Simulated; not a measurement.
# How ZnS absorbs and reflects light

Wanted: where ZnS starts to absorb, how strongly, and its refractive index. The cell comes from an older database entry, whose edges can differ from later determinations, mostly by under a per cent.

Main program and level: unnamed code; DFT, PBE, plane-wave PAW, default files, scalar-relativistic, independent-particle optical response without local fields.

The database entry behind the starting cell differs from later determinations by our own check (about 0.1 % short), so it need not match the best structure at ambient conditions.

## Step 1: Starting point

It takes space group F-43m (No. 216, cubic). The conventional cell has a = 5.404 Å, b = 5.404 Å, c = 5.404 Å, α = 90.00°, β = 90.00°, γ = 90.00°. Nearest to Zn lie 4 S at 2.34 Å. Nearest to S lie 4 Zn at 2.34 Å. Farther neighbours and most contacts between anions are not listed.

## Step 2: Ground state and bands

The self-consistent density comes first; it also tells whether there is a gap, which decides the occupations and the need for a Drude term.

This step: DFT, PBE, plane-wave PAW, default files, scalar-relativistic, ground state.

Contents of input.yaml:

```yaml
crystal:
  lattice:
    - [0.0, 2.702, 2.702]
    - [2.702, 0.0, 2.702]
    - [2.702, 2.702, 0.0]
  atoms:
    - { symbol: Zn, position: [0.75, 0.75, 0.75] }
    - { symbol: S, position: [0.0, 0.0, 0.0] }
kpoints:
  mp_grid: { grid: [7, 7, 7] }
  band_path:
    path:
      - [[0.0, 0.0, 0.0], [0.5, 0.0, 0.5], [0.5, 0.25, 0.75], [0.375, 0.375, 0.75], [0.0, 0.0, 0.0], [0.5, 0.5, 0.5], [0.625, 0.25, 0.625], [0.5, 0.25, 0.75], [0.5, 0.5, 0.5], [0.375, 0.375, 0.75]]
      - [[0.625, 0.25, 0.625], [0.5, 0.0, 0.5]]
    npoints: 6
scf:
  occupations: { method: fermi_dirac, width: 0.05 }
  n_extra_bands: 6
hamiltonian:
  xc: pbe
  pseudopotentials: { kind: paw }
output:
  forces: true
  stress: true
  populations: true
  write_bands: true
  write_density: true
  write_potential: true
  elf: true
  volumetric_format: npy
```

On the command line:

```
$ dft run input.yaml --threads 4 --pin off --max-ram 8192MiB --backend cpu --events-out ev --progress --plain --runs-dir out
```

Numbers of over 12 decimals in the logs are rounded to 6 here.

Log:

```text
scf.n_extra_bands = 6 over 9 filled bands (N_el = 18.0): the run solves 15 bands
Engine: dft, aarch64-unknown-linux-gnu
Pseudopotentials: kind: paw
Pseudopotential: Zn, paw, valence charge 12, recommended cutoff 420 eV (normal), Zn.paw
Pseudopotential: S, paw, valence charge 6, recommended cutoff 420 eV (normal), S.paw
Functional definition: PBE
  parameter kappa = 0.804
  parameter beta = 0.066725
  exchange = pbe_x(kappa = kappa, mu = beta*pi^2/3)
  correlation = pbe_c(beta = beta)
Crystal: 2 atoms, lattice volume = 39.454 Å³
Basis set: ecut = 420 eV, 749 PW (Γ), exchange–correlation on 54×54×54 points (8 copies of the dense FFT grid, shifted against one another)
Bands: 15, of which v1, the nominal top of the filled ones, is band 9 counted from 1 (8 counted from 0)
Symmetry: 24 space group operations
Space group: F-43m (ITA 216), of the structure as read, at distance tolerance 3.4e-5 Å
k-points: 20 of 343 (time reversal used)
Non-local potential: Zn, projectors of the file, l = 0: 2, l = 1: 2, l = 2: 3, l = 3: 1
Non-local potential: S, projectors of the file, l = 0: 2, l = 1: 2, l = 2: 2
PAW form: soft (Blöchl's): semilocal exchange-correlation on the pseudo side does not see the compensation charge
PAW one-centre angular grid: Zn, 590 points (default); XC on 64 Gauss nodes
PAW one-centre angular grid: S, 110 points (default); XC on 64 Gauss nodes
Initial density: superposition of atomic densities (neutral atoms: chi_scale 0, normalization atom), corrected by the library's trained network
Initial wavefunctions: pseudopotential atomic-orbital guess
Functional: x = pbe(κ = 0.804, μ = 0.219515), c = pbe(β = 0.066725)
SCF iter   1: F=—  HF=-4222.729051 eV  |F-HF|=—  |Δ(HF+E_count)|=         —  Δρ=5.69e-4  dr2=1.61e-4  ethr=1.77e-3  ⟨swp⟩=5.3  Hψ=1684  notcnv=0
preconditioner: auto → none  [insulator: Δε(μ)=2.102 eV  Ē_g=13.920 eV  σ=0.050 eV  W_gap=1.00  n_scr=14 (ndim 8)  ℏωp=25.1 eV  f_vac=0.026  D(μ)=0.00/eV (n_scr^D=0)  ε∞_Penn≈4.2]
SCF iter   2: F=—  HF=-4222.729260 eV  |F-HF|=—  |Δ(HF+E_count)|=   2.09e-4  Δρ=5.88e-4  dr2=6.36e-5  ethr=8.92e-7  ⟨swp⟩=2.5  Hψ=693  notcnv=0  defer=11
SCF iter   3: F=—  HF=-4222.729264 eV  |F-HF|=—  |Δ(HF+E_count)|=   4.40e-6  Δρ=1.47e-4  dr2=6.61e-6  ethr=3.53e-7  ⟨swp⟩=2.0  Hψ=399  notcnv=0  defer=11
SCF iter   4: F=—  HF=-4222.729276 eV  |F-HF|=—  |Δ(HF+E_count)|=   1.14e-5  Δρ=5.16e-5  dr2=3.31e-7  ethr=3.67e-8  ⟨swp⟩=2.0  Hψ=429  notcnv=0  defer=11
SCF iter   5: F=—  HF=-4222.729280 eV  |F-HF|=—  |Δ(HF+E_count)|=   4.12e-6  Δρ=2.29e-5  dr2=1.28e-7  ethr=1.84e-9  ⟨swp⟩=2.0  Hψ=449  notcnv=0  defer=11
SCF iter   6: F=-4222.729281 eV  HF=-4222.729280 eV  |F-HF|=1.99e-8  |Δ(HF+E_count)|=   6.67e-7  Δρ=3.93e-6  dr2=1.96e-9  ethr=5.56e-10  ⟨swp⟩=11.2  Hψ=2109  notcnv=0
SCF 1 converged in 6 iterations: F = -4222.729281 eV  dr2 = 1.96e-9
  greatest PAW one-centre occupation: 0.983 electrons in one spin orbital (limit 2), on the Zn atom at site 0 (counted from 0), in its partial waves of l = 2
NSCF: frozen V_eff on 62 k-points
SCF converged after 6 iterations
Free energy (F): -4222.729281 eV
Harris-Foulkes:  -4222.729280 eV  (|F-HF|=1.99e-8)
Internal energy: -4222.729281 eV  (E = F + TS)
E sigma→0 (E₀):  -4222.729281 eV
Fermi energy:    6.872825 eV
--- Per-component energies (eV) ---
  E_band       = 5.110582
  E_kinetic    = 238.370868
  E_local      = -2040.924760  (includes V_loc(G=0)·N_el)
  E_nonlocal   = 642.724801
  E_hartree    = 853.414334
  E_xc         = -234.430929
  E_vxc        = -139.593083  (∫ρ·V_xc dr)
  E_paw        = -2428.503939  (= ΣΔE_a)
  E_vpaw       = -402.294563  (= ΣTr[D̂ρ^β])
  E_aug_tail   = -0.000361  (compensation charges beyond the density's cutoff)
  E_ewald      = -1253.379294
  E_smearing   = -0.000000  (= −TS)
  E_closure    = -0.000000  (closes the sum)
  Σ components = -4222.729281   (vs F -4222.729281, Δ=0.00e0)
--- Forces (eV/Å), atoms counted from 1 ---
  atom   1  Zn     0.00000000    -0.00000000    -0.00000000
  atom   2  S     -0.00000000     0.00000000    -0.00000000
  max |Σ_I F_I| component: 3.70e-17 eV/Å
--- Stress (GPa, compression-positive) ---
        1.602204       0.000000       0.000000
       -0.000000       1.602204       0.000000
        0.000000       0.000000       1.602204
  P = ⅓ Tr σ = 1.6022 GPa (16.022 kbar)
--- Band table (eV; the first three rows and the last of 20) ---
  k-point 0: bands = [... 5 lower, -0.0477, 5.7875, 5.7875, 5.7875, 7.8966, 12.1565, 12.1565, 12.1565, ... 2 higher]
  k-point 1: bands = [... 5 lower, -0.0496, 4.4329, 5.5997, 5.5997, 8.8514, 12.0834, 12.4715, 12.4715, ... 2 higher]
  k-point 2: bands = [... 5 lower, -0.0426, 2.4863, 5.2256, 5.2256, 9.2601, 12.8102, 12.8102, 13.0754, ... 2 higher]
  k-point 19: bands = [... 5 lower, 0.3156, 1.1926, 2.7459, 3.6312, 10.8807, 11.9859, 13.7353, 14.6872, ... 2 higher]
--- Löwdin populations: 2 sites ---
  site symbol       q [e]
     0     Zn     10.7216
     1      S      7.0824
  spilling = 0.010889 (of n_electrons = 18.000000)
```

The job ended after 0.83 s (4 threads of Arm Neoverse V2, shared host; peak memory 0.31 GiB).

Numbers from this step:

- free energy: -4222.7293 eV
- Fermi energy: 6.873 eV
- gap by band count: 2.109 eV
- electrons: 18
- symmetry operations: 24
- pressure: 1.602 GPa
- gap on the k-mesh: 2.109 eV
- volume: 39.45 Å³
- gap on the path: 2.109 eV
- least direct gap on the path: 2.109 eV

There is a gap, 2.11 eV on the path, so no carriers' term is needed. The cell is left with a pressure of 1.6 GPa, as it stands unrelaxed at this level.

Electronic bands along the path, in eV, zero at the Fermi level; v1 is the highest filled band, c1 the lowest empty one:

```tsv
point	v4	v3	v2	v1	c1	c2	c3	c4
Γ	-6.92	-1.08	-1.08	-1.08	1.02	5.28	5.28	5.28
halfway	-6.88	-3.65	-2.32	-2.32	3.39	3.48	7.42	7.42
X	-6.70	-5.64	-3.31	-3.31	2.32	2.98	9.87	10.85
halfway	-6.61	-5.66	-3.58	-3.56	3.19	3.76	8.56	8.80
W	-6.52	-5.67	-3.83	-3.80	4.60	4.94	6.77	7.11
halfway	-6.55	-5.69	-4.09	-3.27	3.72	4.89	7.37	7.91
K	-6.57	-5.71	-4.19	-2.89	3.04	4.87	8.26	8.64
halfway	-6.89	-4.18	-2.78	-1.58	3.38	5.34	5.95	6.20
Γ	-6.92	-1.08	-1.08	-1.08	1.02	5.28	5.28	5.28
halfway	-6.92	-3.92	-1.55	-1.55	2.38	5.83	5.90	5.90
L	-6.72	-6.38	-1.95	-1.95	2.22	5.81	5.81	7.78
halfway	-6.67	-6.05	-3.23	-2.33	3.33	5.14	6.80	7.58
U	-6.57	-5.71	-4.19	-2.89	3.04	4.87	8.26	8.64
halfway	-6.55	-5.69	-4.09	-3.27	3.72	4.89	7.37	7.91
W	-6.52	-5.67	-3.83	-3.80	4.60	4.94	6.77	7.11
halfway	-6.65	-5.97	-3.43	-2.54	3.77	4.86	6.73	7.92
L	-6.72	-6.38	-1.95	-1.95	2.22	5.81	5.81	7.78
halfway	-6.67	-6.05	-3.23	-2.33	3.33	5.14	6.80	7.58
K	-6.57	-5.71	-4.19	-2.89	3.04	4.87	8.26	8.64
jump to U	-6.57	-5.71	-4.19	-2.89	3.04	4.87	8.26	8.64
halfway	-6.65	-5.65	-3.68	-3.20	2.63	3.50	9.18	9.93
X	-6.70	-5.64	-3.31	-3.31	2.32	2.98	9.87	10.85
```

ELF in the ac plane of a cell with a along [110], b along [-110] and c along [001] of the cube at fractional y = 0.000, with atoms of Zn and S within 0.2 Å of it. It is the smooth field of the valence electrons, not physical close to the nuclei.

Ten even steps from '_' (0.00) to '@' (0.86), each cell a mean:
```
--##@@##::..::##@@##--++%%%%==....++%%%%==
%%@@%%++..__..++%%@@%%@@%%**--____--##%%@@
%%##++::______::++%%%%%%##==..____..==##%%
++--::__________::==++==--..________..--==
..__________________....________________..
__________________________________________
________......______________........______
____............__________............____
____..::......::..______................__
::::....______....::::::::::..____..::::::
##++::..______..--++##**==::________::==**
@@@@**::______::**@@@@@@%%--..____..==%%@@
##@@@@==::..::++@@@@##%%@@##::....--##@@%%
..##@@##::..--##@@**..--@@@@==..::++@@@@--
```

Valence density in the ac plane of a cell with a along [110], b along [-110] and c along [001] of the cube at fractional y = 0.000, with atoms of Zn and S within 0.2 Å of it. It is the smooth field of the valence electrons, not physical close to the nuclei.

Ten steps, logarithmic in the rise over the least value, from '0' (0 e/Å³) to '9' (33 e/Å³), each cell a mean:
```
222100012222210000122
221000001222210000122
110000000111100000011
000000000000000000000
000000000000000000000
000000000000000000000
000000000000000000000
000001000000000110000
000123210000002332000
000268620000014874100
111379731111125995111
221246421222213663122
332112112333221221223
132100012312321001232
```

## Step 3: Spectrum

The spectrum is a sum over vertical transitions between filled and empty bands at the fixed density, so many empty bands are needed.

This step: DFT, PBE, plane-wave PAW, default files, scalar-relativistic, independent-particle optical response without local fields.

input.yaml, the sections that differ from step 2:

```yaml
kpoints:
  mp_grid: { grid: [7, 7, 7] }
scf:
  occupations: { method: fixed }
output:
  optics:
    e_range: [0, 20]
    de: 0.05
    sigma: 0.1
    nscf_kmesh: { grid: [8, 8, 8] }
    bands: { spectra_wanted_up_to: 20 }
# crystal, hamiltonian: as in step 2
```

Log:

```text
[...]
Crystal: 2 atoms, lattice volume = 39.454 Å³
Basis set: ecut = 420 eV, 749 PW (Γ)
Bands: 13, of which v1, the nominal top of the filled ones, is band 9 counted from 1 (8 counted from 0)
Symmetry: 24 space group operations
[...]
k-points: 20 of 343 (time reversal used)
[...]
SCF iter   1: F=—  HF=-4222.729199 eV  |F-HF|=—  |Δ(HF+E_count)|=         —  Δρ=5.74e-4  dr2=1.66e-4  ethr=1.77e-3  ⟨swp⟩=4.8  Hψ=1387  notcnv=0  defer=36
[...]
SCF iter   8: F=-4222.729307 eV  HF=-4222.729307 eV  |F-HF|=0.00e0  |Δ(HF+E_count)|=  7.28e-12  Δρ=1.07e-7  dr2=3.64e-12  ethr=1.00e-12  ⟨swp⟩=4.5  Hψ=1068  notcnv=0
SCF 1 converged in 8 iterations: F = -4222.729307 eV  dr2 = 3.64e-12
[...]
NSCF: frozen V_eff on 29 k-points
output.optics: what the bands over the 30 summed would add to eps1, eps2 and the energy-loss function is held between a lower and an upper bound (8 Lanczos steps). eps1, eps2 and their loss function (loss_summed_bands) are given on every row as the summed bands alone make them. Along an axis, on a row where the two bounds hold the loss function to about 1 % of the greater of itself and 0.5 % of |1/eps|, its cell (loss_completed) is given, with the completed eps1 and eps2 that it is formed of (a cell that is left empty reads nan in the table and null in the record). The two bounds hold it so along every axis on all 401 rows up to 20.000 eV. [rest of the remark cut]
SCF converged after 8 iterations
Free energy (F): -4222.729307 eV
[...]
Internal energy: -4222.729307 eV  (E = F + TS)
E sigma→0 (E₀):  -4222.729307 eV
Fermi energy:    5.787483 eV
[...]
--- Band table (eV; the first three rows and the last of 20) ---
  k-point 0: bands = [... 5 lower, -0.0477, 5.7875, 5.7875, 5.7875, 7.8965, 12.1565, 12.1565, 12.1565]
  k-point 1: bands = [... 5 lower, -0.0496, 4.4329, 5.5997, 5.5997, 8.8514, 12.0833, 12.4715, 12.4715]
  k-point 2: bands = [... 5 lower, -0.0426, 2.4863, 5.2256, 5.2256, 9.2600, 12.8102, 12.8102, 13.0754]
  k-point 19: bands = [... 5 lower, 0.3156, 1.1926, 2.7459, 3.6312, 10.8807, 11.9858, 13.7353, 14.6872]
```

Run time: 4.1 s. Hardware: 4 threads; peak memory 0.51 GiB; 15 s of CPU time.

Read-outs, printed or worked out from the files:

| Quantity | Value |
| --- | --- |
| electronic dielectric constant ε∞, mean over x, y and z (by symmetry where fewer were run) | 6.305 |
| absorption onset, first axis (α over 10⁴ cm⁻¹, or the direct gap if that lies higher) | 2.145 eV |
| main peak of Im epsilon, first axis | 5.939 eV |
| photocurrent from vertical transitions in a film 500 nm thick on a perfect mirror (two passes), AM1.5G, no front reflection, all carriers collected | 11.35 mA/cm² |
| least direct gap on the mesh | 2.109 eV |
| bands summed | 30 |
| spectra valid up to | 31.53 eV |
| program's estimate of the k-sum error in Im epsilon | 0.16 % |
| electrons in the f-sum | 8.927 |

The Im ε, any direction has structure finer than the step of the table below, so its rows give means over 0.5 eV, whole bins alone (the curve runs from 0 to 20 eV). Peaks (eV: height): 5.95: 21.8, 7.40: 10.6.

The Im ε, any direction by photon energy; means over each step:

```tsv
photon energy (eV)	Im ε, any direction
1.5	0
2.0	0.115
2.5	0.823
3.0	1.23
3.5	1.73
4.0	3.81
4.5	6.18
5.0	5.42
5.5	6.90
6.0	16.7
6.5	9.48
7.0	6.71
7.5	9.34
8.0	7.51
8.5	5.07
9.0	3.81
9.5	2.78
10.0	2.49
10.5	2.80
11.0	2.03
11.5	1.59
12.0	1.58
12.5	1.36
13.0	1.09
13.5	1.06
14.0	0.864
14.5	0.615
15.0	0.548
15.5	0.512
16.0	0.438
16.5	0.451
17.0	0.447
17.5	0.407
18.0	0.407
18.5	0.343
19.0	0.455
19.5	0.443
```

Re ε, any direction against photon energy:

photon energy (eV), Re ε, any direction and a bar from the least value:
```
      0.0        6.3 ####################
      0.5        6.3 ####################
      1.0        6.5 ####################
      1.5        6.8 #####################
      2.0        7.4 ######################
      2.5        7.9 #######################
      3.0        8.2 ########################
      3.5        9.0 ##########################
      4.0       10.9 ##############################
      4.5        7.9 ########################
      5.0        7.8 #######################
      5.5       11.0 ##############################
      6.0        1.1 #########
      6.5       -1.6 ###
      7.0        0.7 ########
      7.5       -1.0 #####
      8.0       -3.1 
      8.5       -3.1 
      9.0       -2.8 #
      9.5       -2.2 ##
     10.0       -1.4 ####
     10.5       -1.5 ####
     11.0       -1.8 ###
     11.5       -1.2 ####
     12.0       -1.0 #####
     12.5       -1.2 ####
     13.0       -0.8 #####
     13.5       -0.7 #####
     14.0       -0.8 #####
     14.5       -0.6 #####
     15.0       -0.4 ######
     15.5       -0.2 ######
     16.0       -0.1 ######
     16.5        0.0 #######
     17.0        0.0 #######
     17.5        0.1 #######
     18.0        0.2 #######
     18.5        0.2 #######
     19.0        0.3 #######
     19.5        0.2 #######
     20.0        0.2 #######
```

Loss function −Im 1/ε at q → 0, any direction against energy loss; read off at these points:

```tsv
energy loss (eV)	loss function −Im 1/ε at q → 0, any direction
1.0	0
2.0	2.6e-4
3.0	0.0178
4.0	0.0253
5.0	0.0599
6.0	0.0497
7.0	0.155
8.0	0.114
9.0	0.172
10.0	0.312
11.0	0.282
12.0	0.454
13.0	0.575
14.0	0.651
15.0	1.29
16.0	2.22
17.0	2.19
17.5	2.35
18.0	2.12
18.4	2.24
19.0	1.43
19.8	2.29
20.0	2.03
```

Table of refractive index n and extinction k by photon energy:

```tsv
photon energy (eV)	n	k
0	2.51	0
1	2.55	0
2	2.72	0.00260
3	2.87	0.212
4	3.34	0.490
5	2.94	0.914
6	3.25	3.09
7	1.88	1.70
8	1.57	2.37
9	0.987	1.94
10	0.844	1.44
11	0.678	1.49
12	0.660	1.20
13	0.518	1.05
14	0.452	0.981
15	0.386	0.709
16	0.401	0.523
17	0.500	0.452
18	0.546	0.379
19	0.671	0.352
20	0.557	0.263
```

Values under 1 per cm are given as 1. Absorption coefficient, any direction against photon energy:

```tsv
photon energy (eV)	absorption coefficient, any direction (1/cm)
0.000	1
0.500	1
1.000	1
1.500	1
2.000	526
2.500	37832
3.000	64591
3.500	1.0e5
4.000	2.0e5
4.500	4.7e5
5.000	4.6e5
5.500	4.7e5
6.000	1.9e6
6.500	1.5e6
7.000	1.2e6
7.500	1.7e6
8.000	1.9e6
8.500	1.8e6
9.000	1.8e6
9.500	1.6e6
10.000	1.5e6
10.500	1.6e6
11.000	1.7e6
11.500	1.5e6
12.000	1.5e6
12.500	1.5e6
13.000	1.4e6
13.500	1.4e6
14.000	1.4e6
14.500	1.2e6
15.000	1.1e6
15.500	1.0e6
16.000	8.5e5
16.500	8.0e5
17.000	7.8e5
17.500	7.0e5
18.000	6.9e5
18.500	5.4e5
19.000	6.8e5
19.500	7.9e5
20.000	5.3e5
```

At chosen wavelengths:

```tsv
wavelength (nm)	n	k	R (%)	1/α
1550	2.53	0.000	18.8	over 1 mm
800	2.61	0.000	19.9	over 1 mm
532	2.80	0.117	22.5	362 nm
450	2.83	0.185	23.0	194 nm
365	2.97	0.266	24.9	109 nm
308	3.37	0.527	30.4	46 nm
193	2.12	2.440	46.0	6.3 nm
```

Rows near the edge hang on the gap, which this functional as a rule makes too small, and phonon-assisted absorption is left out.

Through 1 µm of it, D65 light comes out orange (x = 0.603, y = 0.384; 19 % transmitted). A larger true gap would move the edge to shorter wavelengths and change the colour.

The f-sum over the summed bands holds 8.9 of the cell's 18 electrons outside the frozen cores, 2 of which lie in bands more than 12 eV below the Fermi level, whose transitions come at higher energies. Up to 20 eV the strength has a mean oscillator energy of 7.1 eV, close to the main peak.

(Part 1 of 2 ends here.)

[Logs are printed without paths, hosts, clocks, repeated set-up lines and the standing remarks that a program may print on its own settings, such as how far it seeks lower states.]

[Hosts, paths, dates, database ids (printed as entryN), source tags and the programs' standing remarks are cut or masked in the printed files.]
